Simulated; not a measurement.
**Collinear magnetic orders of Cobalt**

Wanted: the moments of Cobalt and the energy of each order that was tried.

Calculated with an electronic-structure code; PBE; plane-wave spin-polarised DFT, collinear, PAW, self-consistent single point; PAW set soft_1.

Report form: the programs' logs are mostly left out.

In doubt: warnings of the run leave room for a lower electronic state (step 6), so energies may not be the lowest and differences between runs may mislead.

## (1) The starting structure

The structure is hexagonal, space group P6_3/mmc (No. 194). Conventional cell: a = 2.507 Å, b = 2.507 Å, c = 4.070 Å, α = 90.00°, β = 90.00°, γ = 120.00°. Nearest to Co lie 12 Co at 2.50 to 2.51 Å.

Coordinates:

```cif
data_structure
_symmetry_space_group_name_H-M 'P6_3/mmc'
_symmetry_Int_Tables_number 194
_cell_length_a 2.5074
_cell_length_b 2.5074
_cell_length_c 4.0699
_cell_angle_alpha 90.000
_cell_angle_beta 90.000
_cell_angle_gamma 120.000
_cell_volume 22.16
loop_
_atom_site_label
_atom_site_type_symbol
_atom_site_symmetry_multiplicity
_atom_site_Wyckoff_symbol
_atom_site_fract_x
_atom_site_fract_y
_atom_site_fract_z
_atom_site_occupancy
Co1 Co 2 c 0.33333 0.66667 0.25000 1
```

## (2) Start 1: ferro ++

The first start has every moment pointing the same way.

Contents of input.yaml:

```yaml
crystal:
  lattice:
    - [2.5074, 0.0, 0.0]
    - [-1.2537, 2.1714720974, 0.0]
    - [0.0, 0.0, 4.0699]
  atoms:
    - { symbol: Co, position: [0.3333333333, 0.6666666667, 0.25], spin: 2.0 }
    - { symbol: Co, position: [0.6666666667, 0.3333333333, 0.75], spin: 2.0 }
magnetization:
  spin_polarized: true
kpoints:
  mp_grid: { grid: [14, 14, 8] }
hamiltonian:
  xc: pbe
  pseudopotentials: { kind: paw, paw: { folder: soft_1 } }
scf:
  occupations: { method: fermi_dirac, width: 0.05 }
  lower_state_search: "off"
checkpoint:
  write: ground.run
  compress: false
  write_wavefunctions: false
  write_every: 100000
```

The run is started by

```sh
> dft run input.yaml --threads 4 --pin off --max-ram 8192MiB --backend cpu --events-out ev --progress --plain --runs-dir out
```

Elapsed: 1.6 s, on 4 threads of INTEL XEON PLATINUM 8581C at 2.10GHz (Emerald Rapids), shared host; peak memory 0.39 GiB.

Site moment by atom:

| atom | site moment (μB) |
| --- | --- |
| Co1 | 1.70 |
| Co2 | 1.70 |

The run ends ferromagnetic, with moments up to 1.70 μB.

## (3) Start 2: antiferro +−

Now an order with opposed moments, at the same cutoff and smearing.

input.yaml, the sections that differ from step 2:

```yaml
crystal:
  lattice:
    - [2.5074, 0.0, 0.0]
    - [-1.2537, 2.1714720974, 0.0]
    - [0.0, 0.0, 4.0699]
  atoms:
    - { symbol: Co, position: [0.3333333333, 0.6666666667, 0.25], spin: 2.0 }
    - { symbol: Co, position: [0.6666666667, 0.3333333333, 0.75], spin: -2.0 }
output:
  write_density: true
  write_potential: true
  elf: true
  volumetric_format: npy
# magnetization, kpoints, hamiltonian, scf, checkpoint: as in step 2
```

Elapsed: 5.3 s, on 4 threads; peak memory 0.47 GiB; 19 s of CPU time.

Site moment by atom:

| atom | site moment (μB) |
| --- | --- |
| Co1 | 1.05 |
| Co2 | -1.05 |

The run ends antiferromagnetic, with moments up to 1.05 μB, 230 meV an atom above the first run in free energy.

Spin density in the ac plane at fractional y = 0.333, with atoms of Co within 0.2 Å of it.

Values in e/Å³, 21 rows by 13 columns:
```
 0.0  0.0  0.0  0.0  0.0  0.0  0.0  0.0  0.0  0.0  0.0  0.0  0.0
 0.0  0.0  0.0  0.0  0.0  0.0 -0.1 -0.1 -0.1 -0.1 -0.1 -0.1  0.0
 0.0  0.0  0.0  0.0  0.0 -0.1 -0.2 -0.3 -0.5 -0.6 -0.4 -0.2 -0.1
 0.0  0.0  0.0  0.0  0.0 -0.1 -0.3 -0.9 -1.8 -1.9 -1.2 -0.5 -0.2
 0.0  0.0  0.0  0.0  0.0 -0.1 -0.5 -1.5 -3.1 -3.4 -2.0 -0.7 -0.2
 0.0  0.0  0.0  0.0  0.0 -0.1 -0.4 -1.3 -2.6 -2.8 -1.7 -0.6 -0.2
 0.0  0.0  0.0  0.0  0.0 -0.1 -0.2 -0.6 -1.0 -1.1 -0.7 -0.3 -0.1
 0.0  0.0  0.0  0.0  0.0 -0.1 -0.1 -0.2 -0.3 -0.3 -0.2 -0.1 -0.1
 0.0  0.0  0.0  0.0  0.0  0.0  0.0 -0.1 -0.1 -0.1 -0.1 -0.1  0.0
 0.0  0.0  0.0  0.0  0.0  0.0  0.0  0.0  0.0  0.0  0.0  0.0  0.0
 0.0  0.0  0.0  0.0  0.0  0.0  0.0  0.0  0.0  0.0  0.0  0.0  0.0
 0.0  0.0  0.0  0.0  0.0  0.0  0.0  0.0  0.0  0.0  0.0  0.0  0.0
 0.0  0.0  0.0  0.0  0.0  0.0  0.0  0.0  0.0  0.0  0.0  0.0  0.0
 0.0  0.1  0.1  0.1  0.1  0.0  0.0  0.0  0.0  0.0  0.0  0.0  0.0
 0.0  0.1  0.1  0.1  0.1  0.0  0.0  0.0  0.0  0.0  0.0  0.0  0.0
 0.0  0.1  0.1  0.1  0.1  0.0  0.0  0.0  0.0  0.0  0.0  0.0  0.0
 0.0  0.1  0.1  0.1  0.1  0.0  0.0  0.0  0.0  0.0  0.0  0.0  0.0
 0.0  0.1  0.1  0.1  0.0  0.0  0.0  0.0  0.0  0.0  0.0  0.0  0.0
 0.0  0.0  0.0  0.0  0.0  0.0  0.0  0.0  0.0  0.0  0.0  0.0  0.0
 0.0  0.0  0.0  0.0  0.0  0.0  0.0  0.0  0.0  0.0  0.0  0.0  0.0
 0.0  0.0  0.0  0.0  0.0  0.0  0.0  0.0  0.0  0.0  0.0  0.0  0.0
```
Columns run along a (2.5 Å), rows up along c (4.1 Å). Atoms in or near the plane, at fractional coordinates: Co at (0.67, 0.75).

Valence density in the ac plane at fractional y = 0.333, with atoms of Co within 0.2 Å of it. It is the smooth field of the valence electrons, not physical close to the nuclei.

Values in e/Å³, 21 rows by 13 columns:
```
 0  0  0  0  0  0  0  1  1  1  1  1  0
 0  0  0  0  0  1  1  2  3  3  2  1  1
 1  0  0  0  0  1  2  5  9 10  7  3  1
 1  0  0  0  1  1  5 13 26 29 17  7  2
 1  0  0  0  1  2  7 21 42 47 28 10  3
 1  0  0  0  1  2  6 18 36 40 24  9  2
 1  0  0  0  0  1  3  9 16 18 11  5  2
 0  0  0  0  0  1  1  3  5  5  4  2  1
 0  0  0  0  0  0  1  1  1  2  1  1  0
 0  0  0  0  0  0  0  0  1  1  1  0  0
 0  0  0  0  0  0  0  0  0  0  0  0  0
 0  0  0  0  0  0  0  0  0  0  0  0  0
 0  1  1  1  1  0  0  0  0  0  0  0  0
 1  1  1  1  1  1  0  0  0  0  0  0  0
 1  1  2  2  1  1  0  0  0  0  0  0  1
 1  1  2  2  1  1  0  0  0  0  0  0  1
 1  1  1  1  1  1  0  0  0  0  0  0  0
 1  1  1  1  1  0  0  0  0  0  0  0  0
 0  0  0  0  0  0  0  0  0  0  0  0  0
 0  0  0  0  0  0  0  0  0  0  0  0  0
 0  0  0  0  0  0  0  0  0  0  0  0  0
```
Columns run along a (2.5 Å), rows up along c (4.1 Å). Atoms in or near the plane, at fractional coordinates: Co at (0.67, 0.75).

ELF in the ac plane at fractional y = 0.333, with atoms of Co within 0.2 Å of it. It is the smooth field of the valence electrons, not physical close to the nuclei.

Ten even steps from '_' (0.16) to '@' (0.78):
```
..::::::..________________
__..::..______..::::....__
____::..____..--====--::__
____....__..--++##%%**--..
____....__..--**@@@@##==::
____....__..--**%%@@##==::
____....__..::==****++--..
__..::..____..::----::..__
__..::::..____........____
..::::::....____________..
....__....::......__....::
__________..::::::::::::..
____________..::::--::..__
______________..::::::..__
__........____..::::..____
__........____..::::..____
__......______..::::::____
____________..::::--::..__
____________..::::--::::..
..______....::::....::::::
::............________....
```
Columns run along a (2.5 Å), rows up along c (4.1 Å). Atoms in or near the plane, at fractional coordinates: Co at (0.67, 0.75).

## (4) Start 3: antiferro q=(0,1/2,0) +−+−

Wavevectors q are in fractions of the reciprocal vectors of the first cell as typed.

The cell is doubled to 4 atoms to hold this order.

input.yaml, the sections that differ from step 3:

```yaml
crystal:
  lattice:
    - [2.5074, 0.0, 0.0]
    - [-2.5074, 4.3429441948, 0.0]
    - [0.0, 0.0, 4.0699]
  atoms:
    - { symbol: Co, position: [0.3333333333, 0.3333333334, 0.25], spin: 2.0 }
    - { symbol: Co, position: [0.3333333333, 0.8333333333, 0.25], spin: -2.0 }
    - { symbol: Co, position: [0.6666666667, 0.1666666666, 0.75], spin: 2.0 }
    - { symbol: Co, position: [0.6666666667, 0.6666666666, 0.75], spin: -2.0 }
kpoints:
  mp_grid: { grid: [14, 7, 8] }
# magnetization, hamiltonian, scf, checkpoint: as in step 3
# output: removed
```

It took 12 s on 4 threads; peak memory 0.73 GiB.

Site moment by atom:

| atom | site moment (μB) |
| --- | --- |
| Co1 | 1.22 |
| Co2 | -1.22 |
| Co3 | 1.22 |
| Co4 | -1.22 |

The run ends antiferromagnetic, with moments up to 1.22 μB, 199 meV an atom above the first run in free energy.

## (5) Run 4 (antiferro q=(0,0,1/2) +−+−)

A self-consistent run from these starting moments shows which magnetic state they lead to.

This order needs a doubled cell of 4 atoms.

This run holds the same structure in another cell (b 5.015 → 2.507 Å, c 4.070 → 8.140 Å).

input.yaml, the sections that differ from step 4:

```yaml
crystal:
  lattice:
    - [2.5074, 0.0, 0.0]
    - [-1.2537, 2.1714720974, 0.0]
    - [0.0, 0.0, 8.1398]
  atoms:
    - { symbol: Co, position: [0.3333333333, 0.6666666667, 0.125], spin: 2.0 }
    - { symbol: Co, position: [0.3333333333, 0.6666666667, 0.625], spin: -2.0 }
    - { symbol: Co, position: [0.6666666667, 0.3333333333, 0.375], spin: 2.0 }
    - { symbol: Co, position: [0.6666666667, 0.3333333333, 0.875], spin: -2.0 }
kpoints:
  mp_grid: { grid: [14, 14, 4] }
# magnetization, hamiltonian, scf, checkpoint: as in step 4
```

Elapsed: 2.4 s, on 4 threads; peak memory 0.53 GiB; 8.4 s of CPU time.

The run ends antiferromagnetic, with moments up to 1.55 μB, 119 meV an atom above the first run in free energy.

## (6) Order 5, typed as antiferro q=(0,1/2,0) +−−+

The cell is doubled to 4 atoms to hold this order.

input.yaml, the sections that differ from step 5:

```yaml
crystal:
  lattice:
    - [2.5074, 0.0, 0.0]
    - [-2.5074, 4.3429441948, 0.0]
    - [0.0, 0.0, 4.0699]
  atoms:
    - { symbol: Co, position: [0.3333333333, 0.3333333334, 0.25], spin: 2.0 }
    - { symbol: Co, position: [0.3333333333, 0.8333333333, 0.25], spin: -2.0 }
    - { symbol: Co, position: [0.6666666667, 0.1666666666, 0.75], spin: -2.0 }
    - { symbol: Co, position: [0.6666666667, 0.6666666666, 0.75], spin: 2.0 }
kpoints:
  mp_grid: { grid: [14, 7, 8] }
# magnetization, hamiltonian, scf, checkpoint: as in step 5
```

Run time: 14 s. Hardware: 4 threads; peak memory 0.73 GiB; 53 s of CPU time.

The run ends antiferromagnetic, with moments up to 0.860 μB, 243 meV an atom above the first run in free energy.

For the largest site moment, step 4 gave 1.22 μB; this run, with start moments [2.0, -2.0, -2.0, 2.0] μB and initial order antiferro q=(0,1/2,0) +--+, gives 0.860 μB (-30 %).

## (7) Ranking

Lowest of the starts tried; no proof of the ground state. Ranking, by row:

| typed order | final state | order kept | energy over the lowest (meV an atom) | energy (meV a magnetic atom) | largest moment (μB) | net moment (μB a cell) | atoms |
| --- | --- | --- | --- | --- | --- | --- | --- |
| ferro ++ | ferromagnetic | yes | 0 | 0 | 1.698 | 3.241 | 2 |
| antiferro q=(0,0,1/2) +-+- | antiferromagnetic | yes | 119.5 | 119.5 | 1.545 | 0 | 4 |
| antiferro q=(0,1/2,0) +-+- | antiferromagnetic | yes | 198.9 | 198.9 | 1.221 | 0 | 4 |
| antiferro +- | antiferromagnetic | yes | 229.8 | 229.8 | 1.045 | 0 | 2 |
| antiferro q=(0,1/2,0) +--+ | antiferromagnetic | yes | 242.9 | 242.9 | 0.86 | 0 | 4 |

## (8) Do the couplings give these energies?

Couplings from a run on the lowest state (constrained moments), for some of the shells:

| pair | distance (Å) | mean J (meV) | range within the shell (meV) |
| --- | --- | --- | --- |
| Co–Co | 2.50 | 19.1 | 0 |
| Co–Co | 2.51 | 16.7 | 0 |
| Co–Co | 3.54 | 1.94 | 0 |
| Co–Co | 4.07 | 4.81 | 0 |
| Co–Co | 4.34 | 1.39 | 0.46 |
| Co–Co | 4.78 | -1.10 | 0 |
| Co–Co | 5.01 | -2.43 | 0 |
| Co–Co | 5.60 | 0.189 | 0 |

With E = −Σ J e·e over ordered pairs, summed pair by pair out to 7.93 Å, the orders cost (meV a magnetic atom):

| typed order | self-consistent | from the couplings |
| --- | --- | --- |
| ferro ++ | 0.0 | 0.0 |
| antiferro q=(0,0,1/2) +-+- | 119.5 | 134.9 |
| antiferro q=(0,1/2,0) +-+- | 198.9 | 229.8 |
| antiferro +- | 229.8 | 273.9 |
| antiferro q=(0,1/2,0) +--+ | 242.9 | 294.5 |

## (9) Results

| Item | Value |
| --- | --- |
| lowest state found | ferromagnetic (typed ferro ++) |
| largest site moment in that state | 1.70 μB |
| net moment a cell in that state | 3.24 μB |
| next state | antiferromagnetic, 119 meV a magnetic atom higher |

What this shows: Of the runs that finished, the ferromagnetic state from the start «ferro ++» lies lowest, with moments up to 1.70 μB, 119 meV a magnetic atom below the next, an antiferromagnetic state. The couplings rank the orders as the self-consistent runs do; the largest miss is 51.7 meV, on an order at 243 meV.

Caveats: Only free energies at a smearing of 0.05 eV are compared; with states at the Fermi level the differences shift at zero width. Only the starts of this study were tried, which is no proof of the ground state: further patterns and wavevectors are not in the ranking. The cell is a database entry; whether it is the phase that this substance takes at low temperature was not checked, so the results belong to this structure alone. The program's own search for lower states was off in the run that this rests on.

[Logs and program files are shortened in this print: banners, set-up blocks, solver, clock and traceback lines can be left out without a mark of their own.]

[Logs are printed without paths, hosts, clocks, repeated set-up lines and the standing remarks that a program may print on its own settings, such as how far it seeks lower states.]

[Hosts, paths, dates, database ids (printed as entryN), source tags and the programs' standing remarks are cut or masked in the printed files.]

[Where a cell is said to come from a database of computed structures, the database is the Materials Project.]
